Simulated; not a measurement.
# The complex V_Ga-H2 in GaAs (F-43m) at charge 0

One charge state (0) of a complex in GaAs (F-43m), run in a cell of 64 host atoms with 1 Ga taken out and 2 H put in.

Program: an electronic-structure code. Level of theory: plane-wave PAW DFT, PBE; relaxation and single points of a defect supercell. Results are calculated unless marked as measured.

## 1. Set-up

The cell holds 65 atoms: 31 Ga, 32 As and 2 H. Its edges and angles: a = 11.487 Å, b = 11.487 Å, c = 11.487 Å, α = 90.0°, β = 90.0°, γ = 90.0°. It derives from GaAs (space group F-43m). Nearest the centre at fractional (0.500, 0.500, 0.500): H64 at 0.93 Å, H65 at 0.93 Å, As46 at 2.49 Å, As8 at 2.49 Å, As53 at 2.49 Å, As31 at 2.49 Å, Ga19 at 4.06 Å, Ga27 at 4.06 Å.

Screening for the image-charge correction: ε∞ = 15.80, ε0 = 18.01, from a response run on this crystal (DFPT, PBE) at that run's own cell.

The cell's shortest repeat is 11.5 Å.

The total moment is held at 1 μB.

## 2. Geometry, PBE

Each atom starts 0.05 Å or so off its site in a random direction: a symmetric start keeps its symmetry, and would miss off-centre moves and Jahn–Teller distortions. Forces are taken at the zone centre alone. The electron count is odd, so at least one spin is unpaired; this run locks the moment at 1 μB.

q0_M1.relax_smeared/input.yaml

```yaml
crystal:
  lattice:
    - [11.48698958, 0.0, 0.0]
    - [0.0, 0.0, -11.48698958]
    - [0.0, 11.48698958, 0.0]
  atoms:
    - { symbol: Ga, position: [0.0, 0.0, 0.0] }
    - { symbol: Ga, position: [0.0, 0.25, 0.25] }
    - { symbol: Ga, position: [0.25, 0.0, 0.25] }
    - { symbol: Ga, position: [0.25, 0.25, 0.0] }
    - { symbol: As, position: [0.125, 0.125, 0.375] }
    - { symbol: As, position: [0.125, 0.375, 0.125] }
    - { symbol: As, position: [0.375, 0.125, 0.125] }
    - { symbol: As, position: [0.375, 0.375, 0.375] }
    - { symbol: Ga, position: [0.0, 0.0, 0.5] }
    - { symbol: Ga, position: [0.0, 0.25, 0.75] }
    - { symbol: Ga, position: [0.25, 0.0, 0.75] }
    - { symbol: Ga, position: [0.25, 0.25, 0.5] }
    - { symbol: As, position: [0.125, 0.125, 0.875] }
    - { symbol: As, position: [0.125, 0.375, 0.625] }
    - { symbol: As, position: [0.375, 0.125, 0.625] }
    - { symbol: As, position: [0.375, 0.375, 0.875] }
    - { symbol: Ga, position: [0.0, 0.5, 0.0] }
    - { symbol: Ga, position: [0.0, 0.75, 0.25] }
    - { symbol: Ga, position: [0.25, 0.5, 0.25] }
    - { symbol: Ga, position: [0.25, 0.75, 0.0] }
    - { symbol: As, position: [0.125, 0.625, 0.375] }
    - { symbol: As, position: [0.125, 0.875, 0.125] }
    - { symbol: As, position: [0.375, 0.625, 0.125] }
    - { symbol: As, position: [0.375, 0.875, 0.375] }
    - { symbol: Ga, position: [0.0, 0.5, 0.5] }
    - { symbol: Ga, position: [0.0, 0.75, 0.75] }
    - { symbol: Ga, position: [0.25, 0.5, 0.75] }
    - { symbol: Ga, position: [0.25, 0.75, 0.5] }
    - { symbol: As, position: [0.125, 0.625, 0.875] }
    - { symbol: As, position: [0.125, 0.875, 0.625] }
    - { symbol: As, position: [0.375, 0.625, 0.625] }
    - { symbol: As, position: [0.375, 0.875, 0.875] }
    - { symbol: Ga, position: [0.5, 0.0, 0.0] }
    - { symbol: Ga, position: [0.5, 0.25, 0.25] }
    - { symbol: Ga, position: [0.75, 0.0, 0.25] }
    - { symbol: Ga, position: [0.75, 0.25, 0.0] }
    - { symbol: As, position: [0.625, 0.125, 0.375] }
    - { symbol: As, position: [0.625, 0.375, 0.125] }
    - { symbol: As, position: [0.875, 0.125, 0.125] }
    - { symbol: As, position: [0.875, 0.375, 0.375] }
    - { symbol: Ga, position: [0.5, 0.0, 0.5] }
    - { symbol: Ga, position: [0.5, 0.25, 0.75] }
    - { symbol: Ga, position: [0.75, 0.0, 0.75] }
    - { symbol: Ga, position: [0.75, 0.25, 0.5] }
    - { symbol: As, position: [0.625, 0.125, 0.875] }
    - { symbol: As, position: [0.625, 0.375, 0.625] }
    - { symbol: As, position: [0.875, 0.125, 0.625] }
    - { symbol: As, position: [0.875, 0.375, 0.875] }
    - { symbol: Ga, position: [0.5, 0.5, 0.0] }
    - { symbol: Ga, position: [0.5, 0.75, 0.25] }
    - { symbol: Ga, position: [0.75, 0.5, 0.25] }
    - { symbol: Ga, position: [0.75, 0.75, 0.0] }
    - { symbol: As, position: [0.625, 0.625, 0.375] }
    - { symbol: As, position: [0.625, 0.875, 0.125] }
    - { symbol: As, position: [0.875, 0.625, 0.125] }
    - { symbol: As, position: [0.875, 0.875, 0.375] }
    - { symbol: Ga, position: [0.5, 0.75, 0.75] }
    - { symbol: Ga, position: [0.75, 0.5, 0.75] }
    - { symbol: Ga, position: [0.75, 0.75, 0.5] }
    - { symbol: As, position: [0.625, 0.625, 0.875] }
    - { symbol: As, position: [0.625, 0.875, 0.625] }
    - { symbol: As, position: [0.875, 0.625, 0.625] }
    - { symbol: As, position: [0.875, 0.875, 0.875] }
    - { symbol: H, position: [0.453034, 0.453034, 0.453034] }
    - { symbol: H, position: [0.453034, 0.546966, 0.546966] }
  host:
    repeats: [2, 2, 2]
    atoms:
      - { symbol: Ga, position: [0.0, 0.0, 0.0] }
      - { symbol: Ga, position: [0.0, 0.5, 0.5] }
      # ... 6 more atoms of the perfect host
basis:
  ecutwfc: 420
  xc_grid: 2
hamiltonian:
  xc: pbe
kpoints:
  mp_grid: { grid: [1, 1, 1] }
magnetization:
  spin_polarized: true
  initial_magnetization: 1
  spin_locking: { lock_magnetization: hard }
scf:
  occupations: { method: fermi_dirac, width: 0.01 }
  max_iter: 80
output:
  forces: true
  charged_corrections:
    epsilon: 15.8
    static_epsilon: 18.01
    defect_position: [0.5, 0.5, 0.5]
relax:
  f_tol: 0.01
  max_steps: 80
  random_displacement: { amplitude: 0.05, seed: 3713 }
checkpoint:
  write: "../q0_M1.relax_smeared.run"
  compress: false
  write_wavefunctions: true
  write_every: 100000
```

Run with:

```
$ dft run input.yaml --threads 4 --pin off --max-ram 14131MiB --backend cpu --events-out ev --progress --plain --runs-dir out
```

Numbers of over 12 decimals in the logs are rounded to 6 here.

The log of the run:

```text
[... repeated set-up lines and file paths are left out, and long positions are rounded to six places ...]
Engine: dft, aarch64-unknown-linux-gnu
Pseudopotentials: kind: paw
Pseudopotential: Ga, paw, valence charge 13, recommended cutoff 420 eV (normal), Ga.paw
Pseudopotential: As, paw, valence charge 15, recommended cutoff 420 eV (normal), As.paw
Pseudopotential: H, paw, valence charge 1, recommended cutoff 420 eV (normal), H.paw
Functional definition: PBE
  parameter kappa = 0.804
  parameter beta = 0.066725
  exchange = pbe_x(kappa = kappa, mu = beta*pi^2/3)
  correlation = pbe_c(beta = beta)
Crystal: 65 atoms, lattice volume = 1515.719 Å³
Basis set: ecut = 420 eV, 29423 PW (Γ), exchange–correlation on 160×160×160 points (8 copies of the dense FFT grid, shifted against one another)
Bands: 532, of which v1, the nominal top of the filled ones, is band 443 counted from 1 (442 counted from 0)
Symmetry: 1 space group operations
k-points: 1
Non-local potential: Ga, projectors of the file, l = 0: 2, l = 1: 2, l = 2: 3, l = 3: 1
Non-local potential: As, projectors of the file, l = 0: 2, l = 1: 2, l = 2: 3, l = 3: 1
Non-local potential: H, projectors of the file, l = 0: 2, l = 1: 1
PAW form: soft (Blöchl's): semilocal exchange-correlation on the pseudo side does not see the compensation charge
PAW one-centre angular grid: Ga, 590 points (default); XC on 64 Gauss nodes
PAW one-centre angular grid: As, 590 points (default); XC on 64 Gauss nodes
PAW one-centre angular grid: H, 110 points (default); XC on 64 Gauss nodes
Initial density: superposition of atomic densities (chi_scale 0.1, normalization cell)
Starting moments: Σ|m| = 1 μB on 65 of 65 sites
Initial wavefunctions: pseudopotential atomic-orbital guess
Functional: x = pbe(κ = 0.804, μ = 0.219515), c = pbe(β = 0.066725)
iter 1 solved again at ethr=2.69e-3 eV; its pass at ethr=3.10e-3 eV (dr2=2.38e1 eV) is discarded
SCF iter   1: F=—  HF=-272720.011850 eV  |F-HF|=—  |Δ(HF+E_count)|=         —  Δρ=1.89e-2 (↑1.89e-2 ↓1.86e-2)  dr2=2.38e1  dr2_m=3.49e-2  M=1.000 μB ∫|m|=1.011 μB  β_m=0.30  ethr=2.69e-3  ⟨swp⟩=2.0  Hψ=4504  notcnv=0
preconditioner: auto → Resta (q_TF=auto, 2.494 Å⁻¹)  ε∞=3.7  [insulator: Δε(μ)=0.148 eV  Ē_g=13.865 eV  σ=0.010 eV  W_gap=1.00  n_scr=388 (ndim 8)  ℏωp=22.7 eV  f_vac=0.006  D(μ)=0.12/eV (n_scr^D=0)  ε∞_Penn≈3.7]
spin=Collinear: Resta preconditioning applied to the charge; magnetization (m = ρ↑ − ρ↓) channel mixes plain (no charge-response kernel on spin).
SCF iter   2: F=—  HF=-272716.897779 eV  |F-HF|=—  |Δ(HF+E_count)|=    3.11e0  Δρ=1.39e-2 (↑1.39e-2 ↓1.39e-2)  dr2=1.15e1  dr2_m=2.27e-2  M=1.000 μB ∫|m|=1.031 μB  β_m=0.60  ethr=2.69e-3  ⟨swp⟩=2.0  Hψ=1242  notcnv=0
SCF iter   3: F=—  HF=-272715.171348 eV  |F-HF|=—  |Δ(HF+E_count)|=    1.73e0  Δρ=3.56e-3 (↑3.56e-3 ↓3.48e-3)  dr2=9.86e-1  dr2_m=5.80e-4  M=1.000 μB ∫|m|=1.125 μB  β_m=0.57  ethr=1.30e-3  ⟨swp⟩=3.5  Hψ=1693  notcnv=0  defer=84
SCF iter   4: F=—  HF=-272714.996716 eV  |F-HF|=—  |Δ(HF+E_count)|=   1.75e-1  Δρ=1.24e-3 (↑1.24e-3 ↓1.23e-3)  dr2=1.45e-1  dr2_m=1.65e-4  M=1.000 μB ∫|m|=1.172 μB  β_m=0.73  ethr=1.11e-4  ⟨swp⟩=2.5  Hψ=1657  notcnv=0  defer=168
SCF iter   5: F=—  HF=-272715.065765 eV  |F-HF|=—  |Δ(HF+E_count)|=   6.90e-2  Δρ=4.43e-4 (↑3.96e-4 ↓4.43e-4)  dr2=3.01e-2  dr2_m=6.11e-5  M=1.000 μB ∫|m|=1.198 μB  β_m=0.69  ethr=1.64e-5  ⟨swp⟩=2.0  Hψ=1486  notcnv=0  defer=168
SCF iter   6: F=—  HF=-272715.074393 eV  |F-HF|=—  |Δ(HF+E_count)|=   8.63e-3  Δρ=2.32e-4 (↑2.18e-4 ↓2.32e-4)  dr2=4.62e-3  dr2_m=1.30e-5  M=1.000 μB ∫|m|=1.206 μB  β_m=0.76  ethr=3.40e-6  ⟨swp⟩=2.0  Hψ=1772  notcnv=0  defer=168
SCF iter   7: F=—  HF=-272715.079986 eV  |F-HF|=—  |Δ(HF+E_count)|=   5.59e-3  Δρ=8.30e-5 (↑8.18e-5 ↓8.30e-5)  dr2=6.59e-4  dr2_m=6.10e-7  M=1.000 μB ∫|m|=1.208 μB  β_m=0.73  ethr=5.22e-7  ⟨swp⟩=2.0  Hψ=1656  notcnv=0  defer=168
SCF iter   8: F=—  HF=-272715.080841 eV  |F-HF|=—  |Δ(HF+E_count)|=   8.56e-4  Δρ=3.35e-5 (↑3.35e-5 ↓3.31e-5)  dr2=5.58e-5  dr2_m=6.29e-8  M=1.000 μB ∫|m|=1.208 μB  β_m=0.76  ethr=7.45e-8  ⟨swp⟩=2.0  Hψ=1762  notcnv=0  defer=168
SCF iter   9: F=—  HF=-272715.080937 eV  |F-HF|=—  |Δ(HF+E_count)|=   9.57e-5  Δρ=7.28e-6 (↑7.19e-6 ↓7.28e-6)  dr2=3.15e-6  dr2_m=1.51e-8  M=1.000 μB ∫|m|=1.208 μB  β_m=0.80  ethr=6.31e-9  ⟨swp⟩=2.0  Hψ=1722  notcnv=0  defer=168
SCF iter  10: F=-272715.080947 eV  HF=-272715.080947 eV  |F-HF|=2.06e-7  |Δ(HF+E_count)|=   9.43e-6  Δρ=3.43e-6 (↑3.08e-6 ↓3.43e-6)  dr2=1.28e-6  dr2_m=8.53e-9  M=1.000 μB ∫|m|=1.208 μB  ethr=2.82e-10  ⟨swp⟩=4.0  Hψ=2852  notcnv=0
SCF 1 converged in 10 iterations: F = -272715.080947 eV  dr2 = 1.28e-6
  greatest PAW one-centre occupation: 0.999 electrons in one spin orbital (limit 2), on the As atom at site 45 (counted from 0), in its partial waves of l = 2
relax step   1: F+E_penalty+E_count = -272715.08094684 eV  Δ(F+E_penalty+E_count) = +0.000e0 eV  max|allowed force component| = 1.062e0 eV/Å  Δτ_max = 0.0000 Å  (10 SCF iters, dr2 threshold 2.50e-6 eV, accepted)
[... the SCF cycles and remarks between the steps are left out from here to the last step ...]
relax step   2: F+E_penalty+E_count = -272716.19808688 eV  Δ(F+E_penalty+E_count) = -1.117e0 eV  max|allowed force component| = 2.784e-1 eV/Å  Δτ_max = 0.1948 Å  (6 SCF iters, dr2 threshold 7.05e-5 eV, accepted)
relax step   3: F+E_penalty+E_count = -272716.31791240 eV  Δ(F+E_penalty+E_count) = -1.198e-1 eV  max|allowed force component| = 1.493e-1 eV/Å  Δτ_max = 0.1418 Å  (7 SCF iters, dr2 threshold 4.85e-6 eV, accepted)
relax step   4: F+E_penalty+E_count = -272716.34166103 eV  Δ(F+E_penalty+E_count) = -2.375e-2 eV  max|allowed force component| = 6.103e-2 eV/Å  Δτ_max = 0.0448 Å  (7 SCF iters, dr2 threshold 1.53e-6 eV, accepted)
relax step   5: F+E_penalty+E_count = -272716.34389684 eV  Δ(F+E_penalty+E_count) = -2.236e-3 eV  max|allowed force component| = 1.190e-2 eV/Å  Δτ_max = 0.0097 Å  (5 SCF iters, dr2 threshold 6.22e-7 eV, accepted)
SCF iter   1: F=—  HF=-272716.344141 eV  |F-HF|=—  |Δ(HF+E_count)|=         —  Δρ=6.87e-5 (↑6.38e-5 ↓6.87e-5)  dr2=1.42e-4  dr2_m=4.93e-7  M=1.000 μB ∫|m|=1.161 μB  β_m=0.30  ethr=1.73e-7  ⟨swp⟩=4.0  Hψ=1994  notcnv=0  defer=168
SCF iter   2: F=—  HF=-272716.344134 eV  |F-HF|=—  |Δ(HF+E_count)|=   7.75e-6  Δρ=4.97e-5 (↑4.64e-5 ↓4.97e-5)  dr2=6.80e-5  dr2_m=2.67e-7  M=1.000 μB ∫|m|=1.161 μB  β_m=0.65  ethr=1.60e-8  ⟨swp⟩=1.0  Hψ=1224  notcnv=0  defer=168
SCF iter   3: F=—  HF=-272716.344080 eV  |F-HF|=—  |Δ(HF+E_count)|=   5.39e-5  Δρ=6.44e-6 (↑6.24e-6 ↓6.44e-6)  dr2=5.93e-6  dr2_m=6.97e-9  M=1.000 μB ∫|m|=1.161 μB  β_m=0.63  ethr=7.68e-9  ⟨swp⟩=2.0  Hψ=1149  notcnv=0  defer=168
SCF iter   4: F=—  HF=-272716.344079 eV  |F-HF|=—  |Δ(HF+E_count)|=   4.76e-7  Δρ=2.35e-6 (↑2.10e-6 ↓2.35e-6)  dr2=3.10e-7  dr2_m=2.31e-9  M=1.000 μB ∫|m|=1.161 μB  β_m=0.69  ethr=6.70e-10  ⟨swp⟩=2.0  Hψ=1781  notcnv=0  defer=168
SCF iter   5: F=-272716.344079 eV  HF=-272716.344079 eV  |F-HF|=1.04e-8  |Δ(HF+E_count)|=   6.04e-8  Δρ=9.07e-7 (↑8.65e-7 ↓9.07e-7)  dr2=6.26e-8  dr2_m=2.53e-10  M=1.000 μB ∫|m|=1.161 μB  ethr=1.13e-11  ⟨swp⟩=4.0  Hψ=2858  notcnv=0
SCF 6 converged in 5 iterations: F = -272716.344079 eV  dr2 = 6.26e-8
relax step   6: F+E_penalty+E_count = -272716.34407921 eV  Δ(F+E_penalty+E_count) = -1.824e-4 eV  max|allowed force component| = 2.554e-3 eV/Å  Δτ_max = 0.0036 Å  (5 SCF iters, accepted)
NSCF: frozen V_eff on 1 k-points
the band table was solved once a step of the walk had ended and its energy, with any forces and stress, was formed, with the checks that follow a solve (3390 applications of the Hamiltonian). They found nothing against the state; [...]
SCF converged after 5 iterations
Magnetization: 1.0000 μB (443.0000 up, 442.0000 down)
Absolute magnetization: 1.1596 μB (∫|ρ↑−ρ↓|, with the PAW one-centre terms)
Spin contamination: 0.0024 ħ² per cell (⟨S²⟩ above its minimum at these occupations)
Per-site moments (μB) at R_I (Å): [(0.000969815, 1.024365), (0.000403464, 1.021715), (0.00113773, 1.023479), [... 62 left out ...]
Free energy (F): -272716.344079 eV
Harris-Foulkes:  -272716.344079 eV  (|F-HF|=1.04e-8)
Internal energy: -272716.344003 eV  (E = F + TS)
E sigma→0 (E₀):  -272716.344041 eV
Entropy (-TS):   -0.000076 eV (-0.001 meV/atom)
Fermi energy:    7.594062 (↑ 7.627249, ↓ 7.544212) eV
--- Per-component energies (eV) ---
  E_band       = -10493.193954
  E_kinetic    = 6905.811816
  E_local      = -126851.420327  (includes V_loc(G=0)·N_el)
  E_nonlocal   = -8272.144162
  E_hartree    = 63720.147190
  E_xc         = -4675.070785
  E_vxc        = -4332.726383  (∫ρ·V_xc dr)
  E_paw        = -120415.618059  (= ΣΔE_a)
  E_vpaw       = -5383.010122  (= ΣTr[D̂ρ^β])
  E_aug_tail   = -0.005778  (compensation charges beyond the density's cutoff)
  E_ewald      = -83128.043898
  E_smearing   = -0.000076  (= −TS)
  E_closure    = 0.000000  (closes the sum)
  Σ components = -272716.344079   (vs F -272716.344079, Δ=0.00e0)
--- Forces (eV/Å), atoms counted from 1 ---
  atom   1  Ga     0.00157475     0.00031286     0.00039515
  atom   2  Ga     0.00192715     0.00180149    -0.00073785
  [... 5 atoms left out ...]
  atom   8  As    -0.00215684    -0.00235273     0.00117310
  [... 10 atoms left out ...]
  atom  19  Ga     0.00253402     0.00176793     0.00053146
  [... 7 atoms left out ...]
  atom  27  Ga     0.00158024    -0.00150373     0.00043902
  [... 3 atoms left out ...]
  atom  31  As    -0.00114081     0.00209533    -0.00093223
  [... 10 atoms left out ...]
  atom  42  Ga     0.00185684    -0.00018211    -0.00024229
  [... 1 atom left out ...]
  atom  44  Ga     0.00239604    -0.00041562    -0.00050260
  [... 1 atom left out ...]
  atom  46  As     0.00004367     0.00135660     0.00056494
  [... 6 atoms left out ...]
  atom  53  As     0.00022886     0.00008311    -0.00052241
  [... 10 atoms left out ...]
  atom  64  H     -0.00149614    -0.00080485    -0.00038300
  atom  65  H     -0.00253396     0.00002891     0.00090416
  max |Σ_I F_I| component: 7.01e-5 eV/Å
--- Band table (eV) ---
  k-point 0 ↑: bands = ["-27.8709", "-27.8708", "-27.8377", "-27.8376", [... 524 left out ...] "13.0725", "13.0888", "13.1064", "13.1091"]
  k-point 0 ↓: bands = ["-27.8689", "-27.8688", "-27.8338", "-27.8337", [... 524 left out ...] "13.0811", "13.0936", "13.1173", "13.1208"]
--- Relaxed structure (6 steps of the walk, 6 accepted, 0 SCFs on fresh bases) ---
  F+E_penalty+E_count = -272716.34407921 eV   max|allowed force component| = 2.554e-3 eV/Å
  atoms:
    - { symbol: Ga, position: [0.000781, -8.57475448433175e-5, -0.000394] }
    - { symbol: Ga, position: [0.000321, 0.250445, 0.250133] }
    [... 5 atoms left out ...]
    - { symbol: As, position: [0.363185, 0.360873, 0.360622] }
    [... 10 atoms left out ...]
    - { symbol: Ga, position: [0.247664, 0.502676, 0.243637] }
    [... 7 atoms left out ...]
    - { symbol: Ga, position: [0.247698, 0.497154, 0.755584] }
    [... 3 atoms left out ...]
    - { symbol: As, position: [0.363201, 0.638989, 0.638634] }
    [... 10 atoms left out ...]
    - { symbol: Ga, position: [0.507093, 0.254044, 0.745471] }
    [... 1 atom left out ...]
    - { symbol: Ga, position: [0.747724, 0.255983, 0.504808] }
    [... 1 atom left out ...]
    - { symbol: As, position: [0.617318, 0.384934, 0.614632] }
    [... 6 atoms left out ...]
    - { symbol: As, position: [0.617334, 0.614898, 0.384558] }
    [... 10 atoms left out ...]
    - { symbol: H, position: [0.441136, 0.435997, 0.435941] }
    - { symbol: H, position: [0.441282, 0.563911, 0.563400] }
```

The job ended after 3 min (4 threads of Arm Neoverse V2, shared host; peak memory 4.4 GiB; 12 min of CPU time).

Relaxation path:

```tsv
step	energy less that of the first step (eV)	largest force component (eV/Å)
1	0.0000	1.0621
2	-1.1171	0.2784
3	-1.2370	0.1493
4	-1.2607	0.0610
5	-1.2630	0.0119
6	-1.2631	0.0026
```

The atoms that moved most (Å, from the sites as typed, ahead of the random displacement, the mean shift of all atoms taken out):

```tsv
atom	dx	dy	dz	length
H65	-0.137	0.193	-0.196	0.307
H64	-0.139	-0.192	0.195	0.307
As31	-0.138	0.161	-0.162	0.266
As8	-0.138	-0.161	0.161	0.266
As46	-0.090	-0.115	-0.115	0.186
As53	-0.090	0.114	0.115	0.185
Ga42	0.080	-0.048	-0.047	0.104
Ga50	0.079	0.047	0.048	0.104
```

The largest force component ends at 0.0026 eV/Å, within the tolerance of 0.01 eV/Å. The energy fell by 1.26 eV, counted from the randomly displaced start.

The atoms nearest to the centre after the run:

```tsv
atom	distance (Å)
H65	1.235
H64	1.241
As46	2.302
As53	2.306
As31	2.749
As8	2.755
Ga58	3.992
Ga42	3.992
Ga59	3.993
Ga44	3.995
Ga50	3.997
Ga51	3.998
```

Neighbours of the added atoms: H64: As8 1.51, H65 2.07, As46 2.94 Å; H65: As31 1.51, H64 2.07, As53 2.94 Å.

[end of part 1 of 2]

[Logs are printed without paths, hosts, clocks, repeated set-up lines and the standing remarks that a program may print on its own settings, such as how far it seeks lower states.]

[Hosts, paths, dates, database ids (printed as entryN), source tags and the programs' standing remarks are cut or masked in the printed files.]

[A defect's name tells the site on which it was built; relaxed atoms can leave that site.]

[For some hosts the program warned that the k-mesh of the response run may be too coarse for force constants and the static dielectric constant; such warnings are not shown here.]
